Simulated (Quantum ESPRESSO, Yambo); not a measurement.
# LiBr (Fm-3m): G0W0 with Yambo, start to end, part 2 of 2

How does a plane-wave GW calculation on LiBr (Fm-3m) run from the first input to the gap?

Quantum ESPRESSO 7.5 and Yambo 5.3.0; PBE and many-body steps on it, plane waves. Known limits of the many-body steps: not at the basis limit; no spin-orbit coupling; coarse k mesh.

So far. Step 2 (Ground state): The gap is direct, at Γ. Step 3 (Bands along the symmetry lines): The gap is 4.933 eV, −0.005 eV from the run before at this level.

## (4) Empty states on the mesh, 4×4×4 mesh, 104 bands

Level of this step: DFT, PBE, plane waves, norm-conserving pseudopotentials (Quantum ESPRESSO).

The sums over transitions need many empty states on a uniform mesh; this step solves for them.

File pw.in:

```
&control
  calculation = 'nscf'
  prefix = 'x'
  outdir = 'o'
  pseudo_dir = 'pseudo'
/
&system
  ibrav = 0
  nat = 2
  ntyp = 2
  ecutwfc = 76.0
  nbnd = 104
  force_symmorphic = .true.
/
&electrons
  conv_thr = 1e-9
  electron_maxstep = 80
  diago_full_acc = .true.
  diago_thr_init = 5e-6
/
ATOMIC_SPECIES
  Li 6.94 Li.upf
  Br 79.904 Br.upf
CELL_PARAMETERS angstrom
  0.0000000000 2.7506500000 2.7506500000
  2.7506500000 0.0000000000 2.7506500000
  2.7506500000 2.7506500000 0.0000000000
ATOMIC_POSITIONS crystal
  Li 0.0000000000 0.0000000000 0.0000000000
  Br 0.5000000000 0.5000000000 0.5000000000
K_POINTS automatic
  4 4 4 0 0 0
```

Launch:

```bash
> OMP_NUM_THREADS=1 mpirun -n 8 pw.x -nk 4 -in pw.in > pw.out
```

The log of the run:

```text
[banner, memory and clock lines left out]
Program PWSCF v.7.5 starts

     Atomic positions and unit cell read from directory:
     o/x.save/

     Message from routine setup:
     using ibrav=0 with symmetry is DISCOURAGED, use correct ibrav instead

     bravais-lattice index     =            0
     lattice parameter (alat)  =       7.3510  a.u.
     unit-cell volume          =     280.8876 (a.u.)^3
     number of atoms/cell      =            2
     number of atomic types    =            2
     number of electrons       =        20.00
     number of Kohn-Sham states=          104
     kinetic-energy cutoff     =      76.0000  Ry
     charge density cutoff     =     304.0000  Ry
     Exchange-correlation= PBE
                           (   1   4   3   4   0   0   0)

     celldm(1)=   7.351047  celldm(2)=   0.000000  celldm(3)=   0.000000
     celldm(4)=   0.000000  celldm(5)=   0.000000  celldm(6)=   0.000000

     crystal axes: (cart. coord. in units of alat)
               a(1) = (   0.000000   0.707107   0.707107 )
               a(2) = (   0.707107   0.000000   0.707107 )
               a(3) = (   0.707107   0.707107   0.000000 )

     reciprocal axes: (cart. coord. in units 2 pi/alat)
               b(1) = ( -0.707107  0.707107  0.707107 )
               b(2) = (  0.707107 -0.707107  0.707107 )
               b(3) = (  0.707107  0.707107 -0.707107 )
     Pseudo is Norm-conserving, Zval =  3.0
     Generated using ONCVPSP code by D. R. Hamann
     Using radial grid of 1944 points,  4 beta functions with:
     Pseudo is Norm-conserving + core correction, Zval = 17.0
     Generated using ONCVPSP code by D. R. Hamann
     Using radial grid of 1098 points,  6 beta functions with:
     Li                3.00     6.94000     Li( 1.00)
     Br               17.00    79.90400     Br( 1.00)

     48 Sym. Ops., with inversion, found

   Cartesian axes

     site n.     atom                  positions (alat units)
         1        Li     tau(   1) = (   0.0000000   0.0000000   0.0000000  )
         2        Br     tau(   2) = (   0.7071068   0.7071068   0.7071068  )

     number of k points=     8
                       cart. coord. in units 2pi/alat
        k(    1) = (   0.0000000   0.0000000   0.0000000), wk =   0.0312500
        k(    2) = (   0.1767767   0.1767767  -0.1767767), wk =   0.2500000
        k(    3) = (  -0.3535534  -0.3535534   0.3535534), wk =   0.1250000
[...]
k(    7) = (  -0.7071068   0.0000000   0.0000000), wk =   0.0937500
        k(    8) = (  -0.7071068   0.3535534   0.0000000), wk =   0.1875000

     Dense  grid:    25125 G-vectors     FFT dimensions: (  45,  45,  45)

     The potential is recalculated from file :
     o/x.save/charge-density

     Starting wfcs are   11 randomized atomic wfcs +   93 random wfcs

     Band Structure Calculation

     End of band structure calculation

          k = 0.0000 0.0000 0.0000 (  3143 PWs)   bands (ev):

   -55.1748 -55.1748 -55.1721 -55.1721 -55.1721 -40.6647  -9.7462   3.6882
     3.6882   3.6882   8.6263  14.2095  14.2095  14.2095  15.9383  15.9383
    15.9383  16.9235  16.9235  17.6403  25.9515  33.1193  33.1193  33.1193
[...]
k = 0.1768 0.1768-0.1768 (  3134 PWs)   bands (ev):

[...]
k =-0.3536-0.3536 0.3536 (  3142 PWs)   bands (ev):

[...]
88.8228  88.8228  89.3939  90.5695  91.6243  91.6243  91.7401  92.5490
    95.0319  95.0319  95.0492  95.0492  97.6191  97.7844  97.8386  97.8386

          k = 0.3536 0.0000 0.0000 (  3122 PWs)   bands (ev):

     [... further k-points ...]

     highest occupied, lowest unoccupied level (ev):     3.6882    8.6263

     XML data file, pseudopotentials, collected wavefunctions
```

It took 2.8 s on 8 MPI ranks of AMD EPYC 9B14 (Zen 4), shared host; peak memory 0.52 GiB.

This step gave:

```
gap                                                           : 4.938 eV
k of the valence top                                          : 0, 0, 0
k of the conduction bottom                                    : 0, 0, 0
least direct gap                                              : 4.938 eV
k points computed                                             : 8
lowest point of the top converged band, above the valence top : 91.8392 eV
```

On this mesh the gap is 4.938 eV.

## (5) Conversion and set-up

This step: Yambo 5.3.0; conversion and set-up on PBE, plane waves, norm-conserving pseudopotentials.

The states are converted to the many-body program's format and the q mesh is built.

Launch:

```bash
> (cd o/x.save; p2y > p2y.log; mv SAVE ../..); yambo > setup.log
```

The log of the run:

```text
 Yambo, version 5.3.0

 [02] CORE Variables Setup
 =========================

  [02.01] Unit cells
  ==================

  Cell kind             :  FCC
  Atoms in the cell     :  Li  Br
  number of Li atoms    :  1
  number of Br atoms    :  1

  List of atomic masses
  Mass of Li    :  6.940000
  Mass of Br    :  79.90400

  List of atomic coordinates    : [cc]
  Li1       :  0.000000  0.000000  0.000000  order 1
  Br1       :  5.197975  5.197975  5.197975  order 2

  Alat factors          :  5.197975  5.197975  5.197975 [a.u.]
  Direct lattice volume :  280.8876 [a.u.]
  Direct lattice vectors:  A[ 1 ]  A[ 2 ]  A[ 3 ]
   A[ 1 ]:  0.000000  1.000000  1.000000  [iru]
   0.000000  5.197975  5.197975  [cc]
   A[ 2 ]:  1.000000  0.000000  1.000000  [iru]
   5.197975  0.000000  5.197975  [cc]
   A[ 3 ]:  1.000000  1.000000  0.000000  [iru]
   5.197975  5.197975  0.000000  [cc]

  Recip. lattice volume :  0.883094 [a.u.]
  Recip. lattice vectors:  B[ 1 ]  B[ 2 ]  B[ 3 ]
   B[ 1 ]: -0.500000  0.500000  0.500000  [iku]
  -0.604388  0.604388  0.604388  [cc]
   B[ 2 ]:  0.500000 -0.500000  0.500000  [iku]
   0.604388 -0.604388  0.604388  [cc]
   B[ 3 ]:  0.500000  0.500000 -0.500000  [iku]
   0.604388  0.604388 -0.604388  [cc]

  [02.02] Symmetries
  ==================

  Inversion symmetry    : yes
  Spatial inversion     : yes
  Inversion index       :  25
  K-space Time-reversal : no
  Magnetic symmetries   : no
  Group table correct   : yes
  Symmetries units      :  [cc]

   [S  1]:   1.0000     -0.65936E-17 -0.65936E-17 -0.65936E-17   1.0000      0.65936E-17  0.65936E-17  0.65936E-17   1.0000
   [S  2]:  -1.0000      0.65936E-17 -0.65936E-17  0.65936E-17  -1.0000      0.65936E-17 -0.65936E-17 -0.65936E-17   1.0000
   [S  3]:  -1.0000     -0.65936E-17  0.65936E-17  0.65936E-17   1.0000     -0.65936E-17 -0.65936E-17  0.65936E-17  -1.0000
[...]
[... 36 further rows ...]
   [S 47]: -0.65936E-17   1.0000      0.65936E-17  0.65936E-17 -0.65936E-17  -1.0000       1.0000      0.65936E-17 -0.65936E-17
   [S 48]: -0.65936E-17  -1.0000     -0.65936E-17  0.65936E-17  0.65936E-17   1.0000       1.0000     -0.65936E-17  0.65936E-17

  [02.03] Reciprocal space
  ========================

  nG shells         :  280
  nG charge         :  25125
  nG WFs            :   3817
  nC WFs            :  3156
  G-vecs. in first 28 shells:  [ Number ]
     1    9   15   27   51   59   65   89  113
    137   169   181   229   259   283   307   331   339
    387   411   459   531   537   561   609   645   701
    725
  ...
  Shell energy in first 28 shells:  [ mHa ]
    0.00000      547.927      730.569      1461.14      2009.07      2191.71      2922.28      3470.20      3652.85
    4383.42      4931.34      5844.55      6392.48      6575.12      7305.69      7853.62      8036.26      8766.83
[...]
K/Q-points units:
  rlu = crystal or reduced units; cc = cartesian coordinates; iku = interal k-units

  K [1]          [rlu]:  0.000000  0.000000  0.000000
         WF components:  3143
  K [2]          [rlu]: -0.97745E-17 -0.97745E-17  0.25000
         WF components:  3134
  K [3]          [rlu]:  0.19549E-16  0.19549E-16 -0.50000
         WF components:  3142
  K [4]          [rlu]: -0.12908E-17  0.25000      0.25000
         WF components:  3122
  K [5]          [rlu]:  0.19736E-16  0.25000     -0.50000
         WF components:  3140
  [... 2 further k-points ...]
  K [8]          [rlu]:  0.250000 -0.500000 -0.250000
         WF components:  3156

  [02.05] Energies & Occupations
  ==============================

  [X] === General ===
  [X] Electronic Temperature                        :  0.000000  0.000000 [eV K]
  [X] Bosonic    Temperature                        :  0.000000  0.000000 [eV K]
  [X] Finite Temperature mode                       : no
  [X] El. density                                   :  0.48050E+24 [cm-3]
  [X] Fermi Level                                   :  3.688161 [eV]

  [X] === Gaps and Widths ===
  [X] Conduction Band Min                           :  4.938102 [eV]
  [X] Valence Band Max                              :  0.000000 [eV]
  [X] Filled Bands                                  :  10
  [X] Empty Bands                                   :   11  104
  [X] Direct Gap                                    :  4.938102 [eV]
  [X] Direct Gap localized at k                     :  1
  [X] Indirect Gap                                  :  4.938102 [eV]
  [X] Indirect Gap between kpts                     :  1  1
  [X] Last valence band width                       :  1.136711 [eV]
  [X] 1st conduction band width                     :  3.078079 [eV]

  E @ K [1]:  [eV]
   -58.863      -58.863      -58.860      -58.860      -58.860      -44.353      -13.434     -0.39185E-09
  -0.10792E-09   0.0000       4.9381       10.521       10.521       10.521       12.250       12.250
   12.25016  13.23536  13.23536  13.95210  22.26330  29.43113  29.43113  29.43113
  occ @ K [1]
[...]
E @ K [2]:  [eV]
[...]
occ @ K [2]
[...]
E @ K [3]:  [eV]
[...]
occ @ K [3]
[...]
E @ K [4]:  [eV]
[...]
occ @ K [4]
[...]
E @ K [5]:  [eV]
[...]
occ @ K [5]
[...]
[... 2 further k-points ...]
  E @ K [8]:  [eV]
[...]
occ @ K [8]
[...]
2.000000  2.000000  0.000000  0.000000  0.000000  0.000000  0.000000  0.000000
   0.000000  0.000000  0.000000  0.000000  0.000000  0.000000  0.000000  0.000000

 [03] Transferred momenta grid and indexing
 ==========================================

 IBZ Q-points                                      :   8
 BZ  Q-points                                      :   64

 K/Q-points units:
 rlu = crystal or reduced units; cc = cartesian coordinates; iku = interal k-units

 Q [1]          [rlu]:  0.000000  0.000000  0.000000
 Q [2]          [rlu]: -0.97745E-17 -0.97745E-17  0.25000
 Q [3]          [rlu]:  0.19549E-16  0.19549E-16 -0.50000
[...]
Q [7]          [rlu]:  0.25816E-17 -0.50000     -0.50000
 Q [8]          [rlu]:  0.250000 -0.500000 -0.250000

  [03.01] X indexes
  =================

   [03.01.01] Sigma indexes
   ========================

 [06] Game Over & Game summary
```

## (6) Screening and self-energy, 4×4×4 mesh, 104 bands, screening to 163.3 eV

G0W0 replaces the xc potential by the self-energy, built once from these orbitals. Only a window of levels is corrected, while the sums run over the empty bands that the input names.

This step: G0W0 on PBE, plane waves, norm-conserving pseudopotentials.

File gw1.in:

```
HF_and_locXC
gw0
dyson
ppa
em1d
rim_cut
RandQpts= 1000000
RandGvec= 1 RL
EXXRLvcs= 76 Ry
VXCRLvcs= 304 Ry
Chimod= "HARTREE"
% BndsRnXp
 1 | 104 |
%
NGsBlkXp= 12 Ry
% LongDrXp
 1 | 1 | 1 |
%
% GbndRnge
 1 | 104 |
%
DysSolver= "n"
ExtendOut
PPAPntXp= 27.21138 eV
% QPkrange
 1 | 1 | 9 | 12 |
%
```

Launch:

```bash
> OMP_NUM_THREADS=1 mpirun -n 8 yambo -F gw1.in -J gw1 -C gw1 > gw1.log
```

The log of the run:

```text
 Yambo, version 5.3.0

 [02] CORE Variables Setup
 =========================

  [... cell, symmetries and grids as in the set-up ...]

  [02.05] Energies & Occupations
  ==============================

  [X] === General ===
  [X] Electronic Temperature                        :  0.000000  0.000000 [eV K]
  [X] Bosonic    Temperature                        :  0.000000  0.000000 [eV K]
  [X] Finite Temperature mode                       : no
  [X] El. density                                   :  0.48050E+24 [cm-3]
  [X] Fermi Level                                   :  3.688161 [eV]

  [X] === Gaps and Widths ===
  [X] Conduction Band Min                           :  4.938102 [eV]
  [X] Valence Band Max                              :  0.000000 [eV]
  [X] Filled Bands                                  :  10
  [X] Empty Bands                                   :   11  104
  [X] Direct Gap                                    :  4.938102 [eV]
  [X] Direct Gap localized at k                     :  1
  [X] Indirect Gap                                  :  4.938102 [eV]
  [X] Indirect Gap between kpts                     :  1  1
  [X] Last valence band width                       :  1.136711 [eV]
  [X] 1st conduction band width                     :  3.078079 [eV]

 [03] Transferred momenta grid and indexing
 ==========================================

 IBZ Q-points                                      :   8
 BZ  Q-points                                      :   64

 K/Q-points units:
 rlu = crystal or reduced units; cc = cartesian coordinates; iku = interal k-units

 Q [1]          [rlu]:  0.000000  0.000000  0.000000
 Q [2]          [rlu]: -0.97745E-17 -0.97745E-17  0.25000
 Q [3]          [rlu]:  0.19549E-16  0.19549E-16 -0.50000
 Q [4]          [rlu]: -0.12908E-17  0.25000      0.25000
 Q [5]          [rlu]:  0.21767E-16  0.25000      0.50000
 Q [6]          [rlu]:  0.19549E-16  0.25000     -0.25000
 Q [7]          [rlu]:  0.25816E-17 -0.50000     -0.50000
 Q [8]          [rlu]:  0.250000 -0.500000 -0.250000

 [04] Coloumb potential Random Integration (RIM)
 ===============================================

  [04.01] RIM initialization
  ==========================

  * Diagonal components only detected *

  8 x (sBL volume)        :  0.110387 [a.u.]
  sBZ random points       :  1000000
  Points outside the sBZ  :   7968281
  RL volume               :  0.883094 [a.u.]
  Integrated volume       :  0.886609 [a.u.]

  [04.02] RIM integrals
  =====================

  Gamma point sphere radius             :  0.087014 [a.u.]
  Points outside the sphere             :   800476
  [Int_sBZ(q=0) 1/q^2]*(Vol_sBZ)^(-1/3) =:  7.776341
                                 should be <:  7.795600

  Summary of Coulomb integrals for non-metallic bands |Q|[au] RIM/Bare

  Q [1] 0.100000E-4 0.997530 * Q [2] 0.261708 1.068455
  Q [4] 0.302194 1.066792 * Q [6] 0.427367 1.029758
  Q [5] 0.501132 1.022667 * Q [3] 0.523415 1.020719
  Q [7] 0.604388 1.017590 * Q [8] 0.675726 1.014588

 [05] Dipoles
 ============

  [05.01] Setup: observables and procedures
  =========================================

 [06] Dynamic Dielectric Matrix (PPA)
 ====================================

 [SLK-Inversion]  Pools        :  2
 [SLK-Inversion]  BLACS grid   :  2  2

 [WR./gw1//ndb.pp]---------------------------------------------------------------
  Brillouin Zone Q/K grids (IBZ/BZ)                :    8   64    8   64
  RL vectors                                       :   3839 [WF]
  Coulomb cutoff potential                         : none
  Electronic Temperature                           :  0.000000 [K]
  Bosonic    Temperature                           :  0.000000 [K]
  PPA    diel. fun.  energies                      : Perdew, Burke & Ernzerhof(X)+Perdew, Burke & Ernzerhof(C)
  wavefunctions                                    : Perdew, Burke & Ernzerhof(X)+Perdew, Burke & Ernzerhof(C)
  Global Gauge                                     : length
  X matrix size                                    :  229
  X band range                                     :    1  104
  X e/h energy range                               : -1.000000 -1.000000 [eV]
  X Time ordering                                  : R
  X Hxc Kernel                                     : HARTREE
  X Drude frequency                                :  0.000000  0.000000
  X poles                                          :  100.0000 [o/o]
  RL vectors in the sum                            :   3839
  [r,Vnl] included                                 : yes
  Field direction                                  :  0.577350E-5  0.577350E-5  0.577350E-5
  BZ energy Double Grid                            : no
  BZ energy DbGd points                            : 0
  BZ Q point size factor                           : -1.000000
  X Optical Averaged directions                    : none

 [07] Local Exchange-Correlation + Non-Local Fock
 ================================================

 [VXC] Plane waves :  25125
 [EXS] Plane waves :   3215

 QP @ state[ 1 ] K range:  1  1
 QP @ state[ 1 ] b range:   9  12

 [xc] Functional : Perdew, Burke & Ernzerhof(X)+Perdew, Burke & Ernzerhof(C)
 [xc] LIBXC used to calculate xc functional
  PP Number of Atomic Species                      :  2
  NLCC RL compoments                               :  25125
  PP Number of Atomic Species                      :  2
  NLCC RL compoments                               :  25125

 [xc] E_xc :  -14.20358 [Ha]
      E_xc :  -28.40717 [Ry]

  Local XC kind (lXC) : Perdew, Burke & Ernzerhof(X)+Perdew, Burke & Ernzerhof(C)
  Non-Local XC kind (nlXC) : Hartree-Fock

  Corrections @ K [1] :  [eV]
 <9|nlXC|9> = -20.02582 -0.28205E-17 <9|lXC|9> = -14.96863  0.75527E-15
 <10|nlXC|10> = -20.02591  0.99260E-17 <10|lXC|10> = -14.96863  0.000000
 <11|nlXC|11> = -5.957623 -0.22841E-17 <11|lXC|11> = -9.798776  0.000000
 <12|nlXC|12> = -3.739757  0.16640E-17 <12|lXC|12> = -8.709826  0.000000

 [08] Dyson equation: Newton solver
 ==================================

  [08.01] G0W0 (W PPA)
  ====================

  [  GW  ] Bands range     :    1  104
  [GW/PPA] G damping       :  0.100000 [eV]

  QP @ state[ 1 ] K range:  1  1
  QP @ state[ 1 ] b range:   9  12

   Sc/G bands                                       :    1  104
   Sc/G damping                                     :  0.100000 ev
   Sc bands terminator                              : no
   Sx RL components                                 :   3215

   QP @ state[ 1 ] K range                          :  1  1
   QP @ state[ 1 ] b range                          :   9  12
   GF energies kind                                 : Perdew, Burke & Ernzerhof(X)+Perdew, Burke & Ernzerhof(C)
   GF WF`s kind                                     : Perdew, Burke & Ernzerhof(X)+Perdew, Burke & Ernzerhof(C)
   Xs energies kind                                 : Perdew, Burke & Ernzerhof(X)+Perdew, Burke & Ernzerhof(C)
   Xs WF`s kind                                     : Perdew, Burke & Ernzerhof(X)+Perdew, Burke & Ernzerhof(C)

 [11] Game Over & Game summary
```

This step gave:

```
G0W0 gap on the points computed              : 7.834 eV
starting gap on the mesh                     : 4.938 eV
k of the valence top                         : 0, 0, 0
k of the conduction bottom                   : 0, 0, 0
least direct G0W0 gap on the computed points : 7.834 eV
Z at the valence top                         : 0.8190
Z at the conduction bottom                   : 0.8481
```

The gap on the mesh goes from 4.94 eV to 7.83 eV, a correction of +2.90 eV.

Limits: finite bands, cutoff and mesh; no spin-orbit coupling; coarse k mesh. v1 is the top filled band, c1 the lowest empty one. Levels before and after the correction, in eV, zero at the valence-band top of each column:

```csv
,conduction bottom,valence top
Kohn-Sham,4.94,0.00
G0W0,7.83,0.00
```

```csv
,level,energy (eV)
Kohn-Sham,Γ v2-v1,0.000
Kohn-Sham,Γ c1,4.938
Kohn-Sham,Γ c2,10.521
G0W0,Γ v2-v1,0.000
G0W0,Γ c1,7.834
G0W0,Γ c2,14.026
```

## (7) Where the time went

Times are wall times on the hardware named with each run, good to a factor of about two.

```csv
step,time,memory (GiB)
ground state,2.5 s,0.51
bands along the symmetry lines,2.1 s,0.45
empty states on the mesh,2.8 s,0.52
```

## (8) Results

```
PBE gap              : 4.93 eV, indirect (only 5 meV under the direct gap)
G0W0 gap on the mesh : 7.83 eV
GW settings          : 4×4×4 mesh, 104 bands, screening to 163.3 eV, Godby-Needs plasmon pole
known limits         : not at the basis limit; no spin-orbit coupling; coarse k mesh
```

What this shows: G0W0 moves the gap on the mesh from 4.94 eV to 7.83 eV (+2.90 eV), with Z of 0.82 and 0.85 at the edges. Only 1 of the mesh's irreducible points was corrected, so a valley elsewhere could overtake. The dearest step here is «screening and self-energy». Bands and cutoff are finite, so the gap is not at the basis limit. The miss can reach some tenths of an eV and take either sign; the mesh is an error of its own. In the G0W0 run levels were corrected at 1 k point alone, so a gap called «on the mesh» is the least over those, and an edge elsewhere would be missed. The 4×4×4 mesh is coarse for this cell, which bears on the long-range parts of exchange and screening. The many-body steps are scalar-relativistic: spin-orbit coupling is not in them.

[Paths, hosts, dates, memory and timing lines, banners, echoed tables and standing remarks are left out of the program output.]

[Logs are printed without paths, hosts, clocks, repeated set-up lines and the standing remarks that a program may print on its own settings, such as how far it seeks lower states.]

[Runs of the session that timed out or met a known fault of the program may be left out.]

[Hosts, paths, dates, database ids (printed as entryN), source tags and the programs' standing remarks are cut or masked in the printed files.]
